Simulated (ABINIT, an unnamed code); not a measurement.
# Na2H6Pt (Fm-3m): Bethe-Salpeter spectra with ABINIT, part 4 of 4

Wanted: excitons and ε₂ of Na2H6Pt (Fm-3m), with cost.

ABINIT 10.8.3.22 (patched build) and the unnamed code; LDA and many-body steps on it, plane waves. Known limits of the many-body steps: not at the basis limit; no spin polarisation; d states lean on the start; no spin-orbit coupling; coarse k mesh; bindings not settled in the k mesh.

So far. Step 13 (Empty states on the mesh, 4×4×4 mesh, 42 bands): On this mesh the gap is 3.369 eV.

### 15. Window without empty bands

Level of this step: Bethe-Salpeter equation on LDA with a scissors shift, plane waves, norm-conserving pseudopotentials (ABINIT).

run.abi reads:

```
acell 3*1.0 Angstrom
rprim 
  0.000000000000 3.629315950000 3.629315950000
  3.629315950000 0.000000000000 3.629315950000
  3.629315950000 3.629315950000 0.000000000000
ntypat 3
znucl 11 1 78
natom 9
typat 1 1 2 2 2 2 2 2 3
xred 
  0.750000000000 0.750000000000 0.750000000000
  0.250000000000 0.250000000000 0.250000000000
  0.774464350000 0.774464350000 0.225535650000
  0.225535650000 0.774464350000 0.225535650000
  0.774464350000 0.225535650000 0.225535650000
  0.225535650000 0.225535650000 0.774464350000
  0.774464350000 0.225535650000 0.774464350000
  0.225535650000 0.774464350000 0.774464350000
  0.000000000000 0.000000000000 0.000000000000
pp_dirpath "pseudos"
pseudos "Na.upf, H.upf, Pt.upf"
ecut 38
ngkpt 2 2 2
nshiftk 1
shiftk 0 0 0
kptopt 1
chksymbreak 0
istwfk *1
occopt 1
irdwfk 1
optdriver 99
bs_calctype 1
mbpt_sciss 2.137 eV
bs_loband 16
nband 21
bs_exchange_term 1
bs_coulomb_term 11
bs_coupling 0
bs_algorithm 1
bs_freq_mesh 0 9 0.05 eV
zcut 0.15 eV
ecuteps 3.6
ecutwfn 19
inclvkb 2
irdscr 1
indata_prefix "in"
outdata_prefix "out"
tmpdata_prefix "tmp"
```

The run is started by

```bash
> abinit run.abi > log
```

Numbers of over 12 decimals in the logs are rounded to 6 here.

The log of the run:

```text
.Version 10.8.3.22 of ABINIT. v10.8.2 released Aug 2026.

 Symmetries : space group Fm -3 m (#225); Bravais cF (face-center cubic)
================================================================================
 Values of the parameters that define the memory need of the present run
     intxc =       0    ionmov =       0      iscf =       7    lmnmax =       8
     lnmax =       8     mgfft =      40  mpssoang =       4    mqgrid =    3001
     natom =       9  nloc_mem =       1    nspden =       1   nspinor =       1
    nsppol =       1      nsym =      48    n1xccc =    2501    ntypat =       3
    occopt =       1   xclevel =       1
-    mband =          21        mffmem =           1         mkmem =           3
       mpw =        2637          nfft =       64000          nkpt =           3
================================================================================
  Rough estimation (10% accuracy) of disk space for files :
================================================================================

--------------------------------------------------------------------------------
------------- Echo of variables that govern the present computation ------------
--------------------------------------------------------------------------------
 -outvars: echo values of preprocessed input variables --------
            acell      1.8897261259E+00  1.8897261259E+00  1.8897261259E+00 Bohr

     bs_algorithm           1
     bs_freq_mesh      0.00000000E+00  3.30743900E-01  1.83746611E-03 Hartree
        bs_loband          16
      chksymbreak           0
             ecut      1.90000000E+01 Hartree
          ecuteps      3.60000000E+00 Hartree
          ecutwfn      1.90000000E+01 Hartree
-          fftalg         112
           irdscr           1
[...]
- H Generated using ONCVPSP code by D. R. Hamann
-  1.00000   1.00000  180309                  znucl, zion, pspdat
12 -1012 1 -1 1180                            pspcod,pspxc,lmax,lloc,mmax
     nproj     2     1     0     0
  pspatm : epsatm=    0.35439867
         --- l  ekb(1:nproj) -->
[...]
1   -0.275071
 pspatm: atomic psp has been read  and splines computed

- Pt Generated using ONCVPSP code by D. R. Hamann
- 78.00000  18.00000  180309                  znucl, zion, pspdat
12 -1012 3 -1 1340                            pspcod,pspxc,lmax,lloc,mmax
     nproj     2     2     2     2
  pspatm : epsatm=   26.53268550
         --- l  ekb(1:nproj) -->
[...]
2    2.335004    0.351029
             3    3.521301    0.381839
 pspatm: atomic psp has been read  and splines computed

   1.99106812E+03                                ecore*ucvol(ha*bohr**3)
--------------------------------------------------------------------------------

 ==== K-mesh for the wavefunctions ====
 Number of points in the irreducible wedge :     3
 Reduced coordinates and weights :

     1)     0.00000000E+00  0.00000000E+00  0.00000000E+00       0.12500
     2)     5.00000000E-01  0.00000000E+00  0.00000000E+00       0.50000
     3)     5.00000000E-01  5.00000000E-01  0.00000000E+00       0.37500

 Together with 48 symmetry operations and time-reversal symmetry
 yields     8 points in the full Brillouin Zone.

 ==== Q-mesh for the screening function ====
 Number of points in the irreducible wedge :     3
 Reduced coordinates and weights :

     1)     0.00000000E+00  0.00000000E+00  0.00000000E+00       0.12500
     2)     5.00000000E-01  0.00000000E+00  0.00000000E+00       0.50000
     3)     5.00000000E-01  5.00000000E-01  0.00000000E+00       0.37500

 Together with 48 symmetry operations and time-reversal symmetry
 yields     8 points in the full Brillouin Zone.

--- !ERROR
message: |
    BSp%nbnds cannot be smaller than homo
    while BSp%nbnds = 21 and Dtset%nelect =    42.00

--- from the log ---
BSp%nbnds cannot be smaller than homo
    while BSp%nbnds = 21 and Dtset%nelect =    42.00
```

The run stopped with an error.

The program's words: BSp%nbnds cannot be smaller than homo while BSp%nbnds = 21 and Dtset%nelect =    42.00

The fault put into this input: window without empty bands.

### 16. The runs together

| run | mesh | transitions | broadening (eV) | direct gap (eV) | lowest state (eV) | binding (eV) | mesh cell's term (eV) | tallest peak (eV) | height |
| --- | --- | --- | --- | --- | --- | --- | --- | --- | --- |
| excitons | 2×2×2 | 384 | 0.15 | 6.252 | 5.222 | 1.030 | 1.089 | 6.90 | 26.1 |
| triplet (no exchange term) | 2×2×2 | 96 | 0.15 | 6.252 | 5.062 | 1.190 | 1.089 | - | - |
| beyond Tamm-Dancoff | 2×2×2 | 96 | 0.15 | 6.252 | 5.230 | 1.022 | 1.089 | 7.00 | 18.5 |
| RPA with local fields (no direct term) | 2×2×2 | 384 | 0.15 | 6.252 | - | - | - | 8.20 | 20.2 |
| model screening | 2×2×2 | 384 | 0.15 | 6.252 | - | - | 1.291 | 6.80 | 28.0 |
| denser, shifted k mesh (4×4×4) | 4×4×4 | 3072 | 0.15 | 6.310 | - | - | 0.646 | 6.30 | 8.00 |
| denser, shifted k mesh (4×4×4) | 4×4×4 | 3072 | 0.15 | 6.310 | - | - | 0.646 | 6.30 | 8.00 |

### 17. Results

* excitons: lowest state 5.222 eV (not settled in the k mesh)
* triplet (no exchange term): lowest state 5.062 eV (not settled in the k mesh)
* beyond Tamm-Dancoff: lowest state 5.230 eV (not settled in the k mesh)
* RPA with local fields (no direct term): tallest peak 8.2 eV
* model screening: tallest peak 6.8 eV
* denser, shifted k mesh (4×4×4): tallest peak 6.3 eV
* denser, shifted k mesh (4×4×4): tallest peak 6.3 eV

**Reading.** On the 2×2×2 mesh the lowest exciton lies at 5.222 eV, 1.030 eV below the direct gap; one cell of the mesh carries a screened Coulomb term of 1.09 eV, so this binding is not shown settled. That state is dark or weak; the first strong one lies at 5.268 eV. Bindings below are those of the lowest state. Triplet (no exchange term), against «excitons (2×2×2)»: the lowest state moves by −0.160 eV (keys changed: bs_loband, nband, bs_exchange_term and bs_freq_mesh). Triplets are dark. Beyond Tamm-Dancoff, against «excitons (2×2×2)»: the lowest state moves by +0.008 eV (keys changed: bs_loband, nband, bs_coupling and bs_freq_mesh). RPA with local fields (no direct term), against «excitons (2×2×2)»: the tallest peak goes from 6.90 eV to 8.20 eV (keys changed: bs_coulomb_term, bs_algorithm, bs_haydock_niter and bs_haydock_tol). Model screening, against «excitons (2×2×2)»: the tallest peak goes from 6.90 eV to 6.80 eV (keys changed: bs_coulomb_term, bs_algorithm, irdscr, mdf_epsinf, irdden, bs_haydock_niter and bs_haydock_tol). Denser, shifted k mesh (4×4×4), against «model screening (2×2×2)»: the tallest peak goes from 6.80 eV to 6.30 eV (keys changed: ngkpt, shiftk, kptopt and ecuteps). Denser, shifted k mesh (4×4×4), against «denser, shifted k mesh (4×4×4)»: the tallest peak stays. For «beyond Tamm-Dancoff» the program prints the energy to 0.01 eV alone, so further digits and smaller shifts mean nothing. A rigid shift treats all transitions alike. In the G0W0 table the openings from the upper filled bands to the empty bands at the same k run from +2.23 to +2.62 eV (median +2.34), where the shift is +2.14 eV, so peaks stand off by such differences. Lines within a few meV of each other can be one level split by numerical noise, or distinct levels. Screening is static and electronic alone, and only transitions inside the band window count. The 2×2×2 mesh is coarse for this cell, which bears on the long-range parts of exchange and screening. The runs have no spin polarisation. For a closed low-spin shell that is the natural state; where a d or f shell is open it is a constraint, and the gap is then not the crystal's own. With d states at the gap, one-shot GW leans hard on its start. The many-body steps are scalar-relativistic: spin-orbit coupling is not in them.

[Paths, hosts, dates, memory and timing lines, banners, echoed tables and standing remarks are left out of the program output.]

[Logs are printed without paths, hosts, clocks, repeated set-up lines and the standing remarks that a program may print on its own settings, such as how far it seeks lower states.]

[Runs of the session that timed out or met a known fault of the program may be left out.]

[Hosts, paths, dates, database ids (printed as entryN), source tags and the programs' standing remarks are cut or masked in the printed files.]

[G0W0 gaps are taken among the corrected bands and points alone; a level outside them can change the order at an edge.]

[Where the unnamed code stands beside ABINIT at settings called matched, ABINIT's density can come from a denser mesh and the files from another edition; pairs whose starting gaps differed by over 0.03 eV were left out, so agreement reads better than it is.]
